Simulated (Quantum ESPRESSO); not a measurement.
# NaI (Fm-3m): what a setting does to the phonons, part 3 of 8

Wanted: convergence of the phonon frequencies of NaI (Fm-3m).

Quantum ESPRESSO 7.5; DFT LDA, scalar-relativistic, plane waves, PseudoDojo norm-conserving pseudopotentials.

So far. Step 6 (Zone-centre analysis): The rule moves no optical mode by more than 0.3 cm⁻¹. Step 7 (Modes along a direction of q (1 0 0)): The field moves one mode, from 130 to 180 cm⁻¹; the others stay. The relaxed cell has a = 6.262 Å (conventional setting).

## (11) Linear response at Γ, cutoff 44 Ry

It starts from a fresh copy of the ground state of step 10.

ph.in reads:

```
phonons
 &inputph
    prefix='x',
    outdir='./tmp',
    fildyn='s.dyn',
    tr2_ph=1.0d-18,
    epsil=.true.,
 /
0.000000000000 0.000000000000 0.000000000000
```

Launch:

```console
$ OMP_NUM_THREADS=1 mpirun -n 8 ph.x -nk 8 -in ph.in > ph.out
```

The log of the run:

```text
[banners, grids, parts of the stress and lines that vanish by symmetry left out]
[banner, memory and clock lines left out]
Program PHONON v.7.5

[...]
Exchange-correlation= PW
                           (   1   4   0   0   0   0   0)
[...]
kinetic-energy cut-off    =      44.0000  Ry
     charge density cut-off    =     176.0000  Ry
     convergence threshold     =      1.0E-18
[...]
Exchange-correlation= PW
                           (   1   4   0   0   0   0   0)
[...]
q = (   0.0000000   0.0000000   0.0000000 )
     49 Sym.Ops. (with q -> -q+G )
     G cutoff =  624.3359  (  16361 G-vectors)     FFT grid: ( 36, 36, 36)
     number of k points=    29
[...]
Mode symmetry, O_h (m-3m)  point group:
[...]
Dielectric constant
[...]
End of electric fields calculation
          Dielectric constant in cartesian axis
          (       3.661289303       0.000000000       0.000000000 )
[...]
Ey  (       -0.00000        1.25318       -0.00000 )
      Ez  (        0.00000       -0.00000        1.25318 )
           atom    2  I     Mean Z*:       -1.17622
      Ex  (       -1.17622        0.00000       -0.00000 )
      Ey  (        0.00000       -1.17622       -0.00000 )
      Ez  (       -0.00000       -0.00000       -1.17622 )
          Effective charges Sum: Mean:        0.07696
[...]
Effective charges (d Force / dE) in cartesian axis with asr applied:
           atom    1  Na    Mean Z*:        1.21470
[...]
atom    2  I     Mean Z*:       -1.21470
[...]
q = (    0.000000000   0.000000000   0.000000000 )
[...]
freq (    1) =       0.320136 [THz] =      10.678575 [cm-1]
     freq (    2) =       0.320136 [THz] =      10.678575 [cm-1]
     freq (    3) =       0.320136 [THz] =      10.678575 [cm-1]
     freq (    4) =       3.912682 [THz] =     130.513016 [cm-1]
     freq (    5) =       3.912682 [THz] =     130.513016 [cm-1]
     freq (    6) =       3.912682 [THz] =     130.513016 [cm-1]
[...]
Mode symmetry, O_h (m-3m)  point group:
     freq (   1-   3) =         10.7  [cm-1]   --> T_1u G_15  G_4- I
     freq (   4-   6) =        130.5  [cm-1]   --> T_1u G_15  G_4- I
```

It took 40 s on 8 MPI ranks of Intel Xeon at 2.70GHz, shared host; 5.2 min of CPU time.

## (12) Self-consistent run for the response, cutoff 57 Ry

scf.in reads:

```
 &control
    calculation='scf',
    prefix='x',
    outdir='./tmp',
    pseudo_dir='./pseudo',
    tprnfor=.true.,
    tstress=.true.,
 /
 &system
    ibrav=2,
    celldm(1)=11.83403079,
    nat=2,
    ntyp=2,
    ecutwfc=57.0,
    occupations='fixed',
    nbnd=10,
 /
 &electrons
    conv_thr=1.0d-12,
    mixing_beta=0.7,
    electron_maxstep=100,
 /
ATOMIC_SPECIES
 Na     22.9898  Na.upf
 I     126.9045  I.upf
ATOMIC_POSITIONS crystal
 Na     0.000000000   0.000000000   0.000000000
 I      0.500000000   0.500000000   0.500000000
K_POINTS automatic
 8 8 8 0 0 0
```

Launch:

```console
$ OMP_NUM_THREADS=1 mpirun -n 8 pw.x -nk 8 -in scf.in > scf.out
```

The log of the run:

```text
[banners, grids, parts of the stress and lines that vanish by symmetry left out]
[banner, memory and clock lines left out]
Program PWSCF v.7.5

[...]
kinetic-energy cutoff     =      57.0000  Ry
     charge density cutoff     =     228.0000  Ry
     scf convergence threshold =      1.0E-12
[...]
Exchange-correlation= SLA  PW   NOGX NOGC
                           (   1   4   0   0   0   0   0)
[...]
48 Sym. Ops., with inversion, found
[...]
number of k points=    29
[...]
End of self-consistent calculation
[...]
highest occupied, lowest unoccupied level (ev):     2.3803    5.9826
!    total energy              =    -117.39361138 Ry
[...]
convergence has been achieved in  10 iterations
[...]
atom    1 type  1   force =     0.00000000    0.00000000    0.00000000
     atom    2 type  2   force =     0.00000000    0.00000000    0.00000000
     Total force =     0.000000     Total SCF correction =     0.000000
[...]
total   stress  (Ry/bohr**3)                   (kbar)     P=     -137.09
[...]
XML data file, charge density, pseudopotentials, collected wavefunctions
```

Elapsed: 7.2 s, on 8 MPI ranks; 55 s of CPU time.

## (13) Zone-centre response, cutoff 57 Ry

It starts from a fresh copy of the ground state of step 12.

ph.in is that of step 11.

Launch:

```console
$ OMP_NUM_THREADS=1 mpirun -n 8 ph.x -nk 8 -in ph.in > ph.out
```

The log of the run:

```text
[banners, grids, parts of the stress and lines that vanish by symmetry left out]
[banner, memory and clock lines left out]
Program PHONON v.7.5

[...]
Exchange-correlation= PW
                           (   1   4   0   0   0   0   0)
[...]
kinetic-energy cut-off    =      57.0000  Ry
     charge density cut-off    =     228.0000  Ry
     convergence threshold     =      1.0E-18
[...]
Exchange-correlation= PW
                           (   1   4   0   0   0   0   0)
[...]
q = (   0.0000000   0.0000000   0.0000000 )
     49 Sym.Ops. (with q -> -q+G )
     G cutoff =  808.7988  (  24045 G-vectors)     FFT grid: ( 45, 45, 45)
     number of k points=    29
[...]
Mode symmetry, O_h (m-3m)  point group:
[...]
Dielectric constant
[...]
End of electric fields calculation
          Dielectric constant in cartesian axis
          (       3.644623560      -0.000000000      -0.000000000 )
[...]
Ey  (       -0.00000        1.17891        0.00000 )
      Ez  (       -0.00000        0.00000        1.17891 )
           atom    2  I     Mean Z*:       -1.16999
      Ex  (       -1.16999       -0.00000       -0.00000 )
      Ey  (       -0.00000       -1.16999        0.00000 )
      Ez  (       -0.00000        0.00000       -1.16999 )
          Effective charges Sum: Mean:        0.00893
[...]
Effective charges (d Force / dE) in cartesian axis with asr applied:
           atom    1  Na    Mean Z*:        1.17445
[...]
atom    2  I     Mean Z*:       -1.17445
[...]
q = (    0.000000000   0.000000000   0.000000000 )
[...]
freq (    1) =       0.163701 [THz] =       5.460486 [cm-1]
     freq (    2) =       0.163701 [THz] =       5.460486 [cm-1]
     freq (    3) =       0.163701 [THz] =       5.460486 [cm-1]
     freq (    4) =       3.979370 [THz] =     132.737507 [cm-1]
     freq (    5) =       3.979370 [THz] =     132.737507 [cm-1]
     freq (    6) =       3.979370 [THz] =     132.737507 [cm-1]
[...]
Mode symmetry, O_h (m-3m)  point group:
     freq (   1-   3) =          5.5  [cm-1]   --> T_1u G_15  G_4- I
     freq (   4-   6) =        132.7  [cm-1]   --> T_1u G_15  G_4- I
```

Wall time 1.9 min (8 MPI ranks).

## (14) Ground state, cutoff 70 Ry

Edit scf.in of step 12 so:

```diff
@@ -13,3 +13,3 @@
     ntyp=2,
-    ecutwfc=57.0,
+    ecutwfc=70.0,
     occupations='fixed',
```

Launch:

```console
$ OMP_NUM_THREADS=1 mpirun -n 8 pw.x -nk 8 -in scf.in > scf.out
```

The log of the run:

```text
[banners, grids, parts of the stress and lines that vanish by symmetry left out]
[banner, memory and clock lines left out]
Program PWSCF v.7.5

[...]
kinetic-energy cutoff     =      70.0000  Ry
     charge density cutoff     =     280.0000  Ry
     scf convergence threshold =      1.0E-12
[...]
Exchange-correlation= SLA  PW   NOGX NOGC
                           (   1   4   0   0   0   0   0)
[...]
48 Sym. Ops., with inversion, found
[...]
number of k points=    29
[...]
End of self-consistent calculation
[...]
highest occupied, lowest unoccupied level (ev):     2.3765    5.9877
!    total energy              =    -117.44311323 Ry
[...]
convergence has been achieved in  10 iterations
[...]
atom    1 type  1   force =    -0.00000000    0.00000000   -0.00000000
     atom    2 type  2   force =     0.00000000   -0.00000000    0.00000000
     Total force =     0.000000     Total SCF correction =     0.000000
[...]
total   stress  (Ry/bohr**3)                   (kbar)     P=      -11.39
[...]
XML data file, charge density, pseudopotentials, collected wavefunctions
```

The job ended after 8.4 s (8 MPI ranks).

## (15) Linear response at Γ, cutoff 70 Ry

It starts from a fresh copy of the ground state of step 14.

ph.in is that of step 13.

Launch:

```console
$ OMP_NUM_THREADS=1 mpirun -n 8 ph.x -nk 8 -in ph.in > ph.out
```

The log of the run:

```text
[banners, grids, parts of the stress and lines that vanish by symmetry left out]
[banner, memory and clock lines left out]
Program PHONON v.7.5

[...]
Exchange-correlation= PW
                           (   1   4   0   0   0   0   0)
[...]
kinetic-energy cut-off    =      70.0000  Ry
     charge density cut-off    =     280.0000  Ry
     convergence threshold     =      1.0E-18
[...]
Exchange-correlation= PW
                           (   1   4   0   0   0   0   0)
[...]
q = (   0.0000000   0.0000000   0.0000000 )
     49 Sym.Ops. (with q -> -q+G )
     G cutoff =  993.2617  (  32743 G-vectors)     FFT grid: ( 45, 45, 45)
     number of k points=    29
[...]
Mode symmetry, O_h (m-3m)  point group:
[...]
Dielectric constant
[...]
End of electric fields calculation
          Dielectric constant in cartesian axis
          (       3.642500321      -0.000000000      -0.000000000 )
[...]
Ey  (        0.00000        1.16790        0.00000 )
      Ez  (       -0.00000        0.00000        1.16790 )
           atom    2  I     Mean Z*:       -1.16911
      Ex  (       -1.16911       -0.00000        0.00000 )
      Ey  (       -0.00000       -1.16911        0.00000 )
      Ez  (       -0.00000       -0.00000       -1.16911 )
          Effective charges Sum: Mean:       -0.00121
[...]
Effective charges (d Force / dE) in cartesian axis with asr applied:
           atom    1  Na    Mean Z*:        1.16851
[...]
atom    2  I     Mean Z*:       -1.16851
[...]
q = (    0.000000000   0.000000000   0.000000000 )
[...]
freq (    1) =       0.196067 [THz] =       6.540094 [cm-1]
     freq (    2) =       0.196067 [THz] =       6.540094 [cm-1]
     freq (    3) =       0.196067 [THz] =       6.540094 [cm-1]
     freq (    4) =       3.937507 [THz] =     131.341107 [cm-1]
     freq (    5) =       3.937507 [THz] =     131.341107 [cm-1]
     freq (    6) =       3.937507 [THz] =     131.341107 [cm-1]
[...]
Mode symmetry, O_h (m-3m)  point group:
     freq (   1-   3) =          6.5  [cm-1]   --> T_1u G_15  G_4- I
     freq (   4-   6) =        131.3  [cm-1]   --> T_1u G_15  G_4- I
```

Elapsed: 2.2 min, on 8 MPI ranks.

The highest optical mode without the LO-TO term lies at 131.3 cm⁻¹, -1.4 from the run before.

## (16) Linear response at Γ, cutoff 88 Ry

It starts from a fresh copy of the ground state of step 4.

ph.in is that of step 15.

The log of the run:

```text
[banners, grids, parts of the stress and lines that vanish by symmetry left out]
[banner, memory and clock lines left out]
Program PHONON v.7.5

[...]
Exchange-correlation= PW
                           (   1   4   0   0   0   0   0)
[...]
kinetic-energy cut-off    =      88.0000  Ry
     charge density cut-off    =     352.0000  Ry
     convergence threshold     =      1.0E-18
[...]
Exchange-correlation= PW
                           (   1   4   0   0   0   0   0)
[...]
q = (   0.0000000   0.0000000   0.0000000 )
     49 Sym.Ops. (with q -> -q+G )
     G cutoff = 1248.6718  (  45911 G-vectors)     FFT grid: ( 50, 50, 50)
     number of k points=    29
[...]
Mode symmetry, O_h (m-3m)  point group:
[...]
Dielectric constant
[...]
End of electric fields calculation
          Dielectric constant in cartesian axis
          (       3.642597529      -0.000000000      -0.000000000 )
[...]
Ey  (       -0.00000        1.16728       -0.00000 )
      Ez  (        0.00000       -0.00000        1.16728 )
           atom    2  I     Mean Z*:       -1.16930
      Ex  (       -1.16930       -0.00000        0.00000 )
      Ey  (       -0.00000       -1.16930        0.00000 )
      Ez  (        0.00000       -0.00000       -1.16930 )
          Effective charges Sum: Mean:       -0.00202
[...]
Effective charges (d Force / dE) in cartesian axis with asr applied:
           atom    1  Na    Mean Z*:        1.16829
[...]
atom    2  I     Mean Z*:       -1.16829
[...]
q = (    0.000000000   0.000000000   0.000000000 )
[...]
freq (    1) =       0.109629 [THz] =       3.656818 [cm-1]
     freq (    2) =       0.109629 [THz] =       3.656818 [cm-1]
     freq (    3) =       0.109629 [THz] =       3.656818 [cm-1]
     freq (    4) =       3.915647 [THz] =     130.611922 [cm-1]
     freq (    5) =       3.915647 [THz] =     130.611922 [cm-1]
     freq (    6) =       3.915647 [THz] =     130.611922 [cm-1]
[...]
Mode symmetry, O_h (m-3m)  point group:
     freq (   1-   3) =          3.7  [cm-1]   --> T_1u G_15  G_4- I
     freq (   4-   6) =        130.6  [cm-1]   --> T_1u G_15  G_4- I
```

Wall time 2.9 min (8 MPI ranks).

The highest optical mode without the LO-TO term lies at 130.6 cm⁻¹, -0.7 from the run before.

## (17) Self-consistent run for the response, cutoff 110 Ry

Edit scf.in of step 14 so:

```diff
@@ -13,3 +13,3 @@
     ntyp=2,
-    ecutwfc=70.0,
+    ecutwfc=110.0,
     occupations='fixed',
```

Launch:

```console
$ OMP_NUM_THREADS=1 mpirun -n 8 pw.x -nk 8 -in scf.in > scf.out
```

The log of the run:

```text
[banners, grids, parts of the stress and lines that vanish by symmetry left out]
[banner, memory and clock lines left out]
Program PWSCF v.7.5

[...]
kinetic-energy cutoff     =     110.0000  Ry
     charge density cutoff     =     440.0000  Ry
     scf convergence threshold =      1.0E-12
[...]
Exchange-correlation= SLA  PW   NOGX NOGC
                           (   1   4   0   0   0   0   0)
[...]
48 Sym. Ops., with inversion, found
[...]
number of k points=    29
[...]
End of self-consistent calculation
[...]
highest occupied, lowest unoccupied level (ev):     2.3761    5.9880
!    total energy              =    -117.44553855 Ry
[...]
convergence has been achieved in  10 iterations
[...]
atom    1 type  1   force =     0.00000000   -0.00000000   -0.00000000
     atom    2 type  2   force =    -0.00000000    0.00000000    0.00000000
     Total force =     0.000000     Total SCF correction =     0.000000
[...]
total   stress  (Ry/bohr**3)                   (kbar)     P=        0.05
[...]
XML data file, charge density, pseudopotentials, collected wavefunctions
```

The job ended after 16 s (8 MPI ranks).

## (18) Linear response at Γ, cutoff 110 Ry

It starts from a fresh copy of the ground state of step 17.

ph.in is that of step 16.

Launch:

```console
$ OMP_NUM_THREADS=1 mpirun -n 8 ph.x -nk 8 -in ph.in > ph.out
```

The log of the run:

```text
[banners, grids, parts of the stress and lines that vanish by symmetry left out]
[banner, memory and clock lines left out]
Program PHONON v.7.5

[...]
Exchange-correlation= PW
                           (   1   4   0   0   0   0   0)
[...]
kinetic-energy cut-off    =     110.0000  Ry
     charge density cut-off    =     440.0000  Ry
     convergence threshold     =      1.0E-18
[...]
Exchange-correlation= PW
                           (   1   4   0   0   0   0   0)
[...]
q = (   0.0000000   0.0000000   0.0000000 )
     49 Sym.Ops. (with q -> -q+G )
     G cutoff = 1560.8398  (  64623 G-vectors)     FFT grid: ( 60, 60, 60)
     number of k points=    29
[...]
Mode symmetry, O_h (m-3m)  point group:
[...]
Dielectric constant
[...]
End of electric fields calculation
          Dielectric constant in cartesian axis
          (       3.642634266      -0.000000000      -0.000000000 )
[...]
Ey  (       -0.00000        1.16728        0.00000 )
      Ez  (       -0.00000        0.00000        1.16728 )
           atom    2  I     Mean Z*:       -1.16927
      Ex  (       -1.16927       -0.00000        0.00000 )
      Ey  (       -0.00000       -1.16927       -0.00000 )
      Ez  (        0.00000       -0.00000       -1.16927 )
          Effective charges Sum: Mean:       -0.00199
[...]
Effective charges (d Force / dE) in cartesian axis with asr applied:
           atom    1  Na    Mean Z*:        1.16827
[...]
atom    2  I     Mean Z*:       -1.16827
[...]
q = (    0.000000000   0.000000000   0.000000000 )
[...]
freq (    1) =       0.032211 [THz] =       1.074438 [cm-1]
     freq (    2) =       0.032211 [THz] =       1.074438 [cm-1]
     freq (    3) =       0.032211 [THz] =       1.074438 [cm-1]
     freq (    4) =       3.907743 [THz] =     130.348279 [cm-1]
     freq (    5) =       3.907743 [THz] =     130.348279 [cm-1]
     freq (    6) =       3.907743 [THz] =     130.348279 [cm-1]
[...]
Mode symmetry, O_h (m-3m)  point group:
     freq (   1-   3) =          1.1  [cm-1]   --> T_1u G_15  G_4- I
     freq (   4-   6) =        130.3  [cm-1]   --> T_1u G_15  G_4- I
```

The job ended after 4.6 min (8 MPI ranks; 37 min of CPU time).

The highest optical mode without the LO-TO term lies at 130.3 cm⁻¹, -0.3 from the run before.

## (19) The series together: ecutwfc

No sum rule. Series, by row:

```tsv
ecutwfc (Ry)	mode 1 (cm⁻¹)	mode 2 (cm⁻¹)	mode 3 (cm⁻¹)	mode 4 (cm⁻¹)	mode 5 (cm⁻¹)	mode 6 (cm⁻¹)	mean ε∞	pressure (GPa)	CPU time (s)
31	8.2	8.2	8.2	130.7	130.7	130.7	3.744	-196.6	222.4
44	10.68	10.68	10.68	130.5	130.5	130.5	3.661	-69.77	344.1
57	5.46	5.46	5.46	132.7	132.7	132.7	3.645	-13.71	971.2
70	6.54	6.54	6.54	131.3	131.3	131.3	3.643	-1.14	1102
88	3.66	3.66	3.66	130.6	130.6	130.6	3.643	0	1476
110	1.07	1.07	1.07	130.3	130.3	130.3	3.643	0.01	2333
```

Shifts of the modes along the series. Frequency less that of the tightest run, optical mode 1 against ecutwfc:

```tsv
ecutwfc (Ry)	frequency less that of the tightest run, optical mode 1 (cm⁻¹)
31.0	0.3
44.0	0.16
57.0	2.39
70.0	0.99
88.0	0.26
110.0	0
```

The optical modes lie up to 2.4 cm⁻¹ from the reference run of the series, and 0.26 cm⁻¹ in the run next to it. These are the frequencies of ph.x before the sum rule.

## (20) Ground state, k mesh 2×2×2

Edit scf.in of step 17 so:

```diff
@@ -13,3 +13,3 @@
     ntyp=2,
-    ecutwfc=110.0,
+    ecutwfc=88.0,
     occupations='fixed',
@@ -29,2 +29,2 @@
 K_POINTS automatic
- 8 8 8 0 0 0
+ 2 2 2 0 0 0
```

Launch:

```console
$ OMP_NUM_THREADS=1 mpirun -n 8 pw.x -nk 2 -in scf.in > scf.out
```

The log of the run:

```text
[banners, grids, parts of the stress and lines that vanish by symmetry left out]
[banner, memory and clock lines left out]
Program PWSCF v.7.5

[...]
kinetic-energy cutoff     =      88.0000  Ry
     charge density cutoff     =     352.0000  Ry
     scf convergence threshold =      1.0E-12
[...]
Exchange-correlation= SLA  PW   NOGX NOGC
                           (   1   4   0   0   0   0   0)
[...]
48 Sym. Ops., with inversion, found
[...]
number of k points=     3
[...]
End of self-consistent calculation
[...]
highest occupied, lowest unoccupied level (ev):     2.5823    6.0584
!    total energy              =    -117.40378025 Ry
[...]
convergence has been achieved in  10 iterations
[...]
atom    1 type  1   force =     0.00000000    0.00000000   -0.00000000
     atom    2 type  2   force =     0.00000000    0.00000000   -0.00000000
     Total force =     0.000000     Total SCF correction =     0.000000
[...]
total   stress  (Ry/bohr**3)                   (kbar)     P=       31.31
[...]
XML data file, charge density, pseudopotentials, collected wavefunctions
```

It took 2.7 s on 8 MPI ranks; 19 s of CPU time.

## (21) Zone-centre response, k mesh 2×2×2

The response is a sum over the zone, so the k mesh is scanned at a fixed cell.

It starts from a fresh copy of the ground state of step 20.

ph.in is that of step 18.

Launch:

```console
$ OMP_NUM_THREADS=1 mpirun -n 8 ph.x -nk 2 -in ph.in > ph.out
```

The log of the run:

```text
[banners, grids, parts of the stress and lines that vanish by symmetry left out]
[banner, memory and clock lines left out]
Program PHONON v.7.5

[...]
Exchange-correlation= PW
                           (   1   4   0   0   0   0   0)
[...]
kinetic-energy cut-off    =      88.0000  Ry
     charge density cut-off    =     352.0000  Ry
     convergence threshold     =      1.0E-18
[...]
Exchange-correlation= PW
                           (   1   4   0   0   0   0   0)
[...]
q = (   0.0000000   0.0000000   0.0000000 )
     49 Sym.Ops. (with q -> -q+G )
     G cutoff = 1248.6718  (  11478 G-vectors)     FFT grid: ( 50, 50, 50)
     number of k points=     3
[...]
Mode symmetry, O_h (m-3m)  point group:
[...]
Dielectric constant
[...]
End of electric fields calculation
          Dielectric constant in cartesian axis
          (       7.090020602       0.000000000      -0.000000000 )
[...]
Ey  (       -0.00000        1.14061       -0.00000 )
      Ez  (       -0.00000       -0.00000        1.14061 )
           atom    2  I     Mean Z*:       -3.39242
      Ex  (       -3.39242       -0.00000        0.00000 )
      Ey  (       -0.00000       -3.39242        0.00000 )
      Ez  (        0.00000       -0.00000       -3.39242 )
          Effective charges Sum: Mean:       -2.25182
[...]
Effective charges (d Force / dE) in cartesian axis with asr applied:
           atom    1  Na    Mean Z*:        2.26652
[...]
atom    2  I     Mean Z*:       -2.26652
[...]
q = (    0.000000000   0.000000000   0.000000000 )
[...]
freq (    1) =       0.105199 [THz] =       3.509053 [cm-1]
     freq (    2) =       0.105199 [THz] =       3.509053 [cm-1]
     freq (    3) =       0.105199 [THz] =       3.509053 [cm-1]
     freq (    4) =       3.650368 [THz] =     121.763172 [cm-1]
     freq (    5) =       3.650368 [THz] =     121.763172 [cm-1]
     freq (    6) =       3.650368 [THz] =     121.763172 [cm-1]
[...]
Mode symmetry, O_h (m-3m)  point group:
     freq (   1-   3) =          3.5  [cm-1]   --> T_1u G_15  G_4- I
     freq (   4-   6) =        121.8  [cm-1]   --> T_1u G_15  G_4- I
```

The job ended after 49 s (8 MPI ranks).

(Part 3 of 8 ends here.)

[Host names and launcher messages were left out of these logs when they were recorded.]

[Logs are printed without paths, hosts, clocks, repeated set-up lines and the standing remarks that a program may print on its own settings, such as how far it seeks lower states.]

[Hosts, paths, dates, database ids (printed as entryN), source tags and the programs' standing remarks are cut or masked in the printed files.]
